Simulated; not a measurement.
## InSe (R3m): energy less the reference against volume, fitted and tested on a withheld row

The database entry behind the starting cell differs from later determinations by our own check (c about 1.5 % long), so it need not match the best structure at ambient conditions.

System: InSe (R3m), 2 Se and 2 In in the cell. From the study “InSe (R3m): zone-centre modes under pressure”.

Method: DFT LDA, scalar-relativistic, plane waves, PAW; PAW set soft_1. Settings shared by all rows: cutoff 420 eV, 12×12×12 k-mesh. The PAW files were made for PBE; the program adapts parts of them to the functional of the run, but their partial waves stay those of PBE, an approximation that was not tested in this session. Only the zone centre was solved, so an instability at another wavevector cannot show here.

Each row is one cell with its response, relaxed at fixed volume as far as symmetry leaves anything free; energies are extrapolated to zero smearing, and E0 is that at rest; shape and atoms are relaxed in each cell where symmetry leaves them free.

The table, with one value held back:

| volume (Å³/atom) | energy less the reference (meV/atom) |
| --- | --- |
| 25.006 | ? |
| 25.562 | 21.34 |
| 26.118 | 11.23 |
| 26.674 | 4.65 |
| 27.229 | 1.08 |
| 27.507 | 0.26 |
| 27.785 | 0.00 |
| 28.341 | 0.91 |
| 28.896 | 3.31 |
| 29.452 | 6.70 |

Q: What energy less the reference should the row at volume = 25.006 Å³/atom hold? Fit a suitable law to the other rows.

**Law.** Energy against volume follows the Birch–Murnaghan form, which is a polynomial in the Eulerian strain: third order, a cubic in t = (V/27.507)^(−2/3) − 1. In symbols, E = c0 + c1 t + c2 t² + c3 t³, with energy less the reference in meV/atom.

**Fit.** Least squares on 9 rows gives c0 = 0.30427, c1 = 79.2956, c2 = 5868.6 and c3 = 18818.

| volume (Å³/atom) | t | computed | fit | computed − fit |
| --- | --- | --- | --- | --- |
| 25.562 | 0.050104 | 21.34 | 21.377 | -0.037 |
| 26.118 | 0.035147 | 11.23 | 11.158 | 0.072 |
| 26.674 | 0.020712 | 4.65 | 4.632 | 0.018 |
| 27.229 | 0.0067949 | 1.08 | 1.120 | -0.040 |
| 27.507 | 0 | 0.26 | 0.304 | -0.044 |
| 27.785 | -0.0066814 | 0.00 | 0.031 | -0.031 |
| 28.341 | -0.019716 | 0.91 | 0.878 | 0.032 |
| 28.896 | -0.032308 | 3.31 | 3.234 | 0.076 |
| 29.452 | -0.044526 | 6.70 | 6.747 | -0.047 |

The slope vanishes at t = -0.006991, so the minimum lies at V = 27.507 × (1 + t)^(−3/2) = 27.8 Å³/atom. There B = V d²E/dV² = (4/9)(1 + t)² (d²E/dt²) / V = 27.7 GPa.

**Prediction.** At volume = 25.006 Å³/atom, t = 0.065613, so the law predicts 36.087 meV/atom. The computed value is 35.56 meV/atom, 0.527 below the prediction. The row lies beyond the fitted rows, so this is an extrapolation. The miss is 11 times the rms residual of the fit, 0.048.

So the prediction fails: the law follows the fitted rows but not this one.

Wall times in the study that this comes from, which may hold more runs than are used here (LDA, InSe, 4 atoms, k-mesh 12×12×12, cutoff 420 eV), all on 4 threads of AMD EPYC 9R45 (Zen 5), shared host:

| run | runs | wall time |
| --- | --- | --- |
| cell relaxation | 11 | 17 to 40 s each |
| DFPT phonons | 10 | 4.4 to 5.2 min each |

[Hosts, paths, dates, database ids (printed as entryN), source tags and the programs' standing remarks are cut or masked in the printed files.]
